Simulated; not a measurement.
Entries from a set of simulations; values are calculated unless marked as measured.

```cif
data_tlsbte2
_symmetry_space_group_name_H-M 'R-3m:H'
_symmetry_Int_Tables_number 166
_cell_length_a 4.4250
_cell_length_b 4.4250
_cell_length_c 23.3030
_cell_angle_alpha 90.000
_cell_angle_beta 90.000
_cell_angle_gamma 120.000
_cell_volume 395.16
loop_
_atom_site_label
_atom_site_type_symbol
_atom_site_symmetry_multiplicity
_atom_site_Wyckoff_symbol
_atom_site_fract_x
_atom_site_fract_y
_atom_site_fract_z
_atom_site_occupancy
Tl1 Tl 3 a 0.00000 0.00000 0.00000 1
Te1 Te 6 c 0.00000 0.00000 0.75700 1
Sb1 Sb 3 b 0.66667 0.33333 0.83333 1
_calc_subject 'TlSbTe2: unfolded bands'
_calc_method 'DFT, LDA, plane-wave PAW, default files, scalar-relativistic'
_calc_program 'unnamed code'
_calc_settings 'cutoff 420 eV, 6×6×6 k-mesh, Fermi-Dirac occupations, smearing width 0.02 eV, photon energies (21.2, 40.8, 400, 1486.7, 5950) eV, gaussian fwhm 0.15 eV, lorentzian fwhm at zero 0.1 eV, sample temperature 77 K, light linear, emission gaussian fwhm 0.3 eV, DOS k mesh 10×10×10, DOS method tetrahedron, spectral half width 0.1 eV, supercell matrix ([1, 1, -2], [1, 0, -2], [0, 1, -2]), paw'
_calc_cost '1 run, 16 s in all on 4 threads of Arm Neoverse V1, shared host (the runs of this entry)'
_calc_notes 'Spin–orbit coupling is left out, which matters for the heavy atoms here.'
_calc_least_gap_of_the_main_run_on_its_meshes_and_path 'under 0.05 eV or none'
_calc_weight_of_the_stored_levels_near_the_edges_6_ev_each_way_at_most_held_by_levels_of_under_half_a_state '19 %, in 6.0 levels a point'
_calc_strongest_listed_peak_within_13_ev_of_the_zero_at_1486p7_ev '11.2 eV binding, mostly Tl 5d'
_calc_strongest_listed_peak_within_13_ev_of_the_zero_at_21p2_ev '1.9 eV binding, mostly Te 5p'
_calc_tl_5d_centre_of_the_filled_part '-11.19 eV (10.0 states an atom)'
```

[Logs are printed without paths, hosts, clocks, repeated set-up lines and the standing remarks that a program may print on its own settings, such as how far it seeks lower states.]

[Hosts, paths, dates, database ids (printed as entryN), source tags and the programs' standing remarks are cut or masked in the printed files.]

[Maps of the electrostatic potential energy from the program leave out the sawtooth potential of an applied field or a dipole correction, so their vacuum need not be flat; work functions include it.]
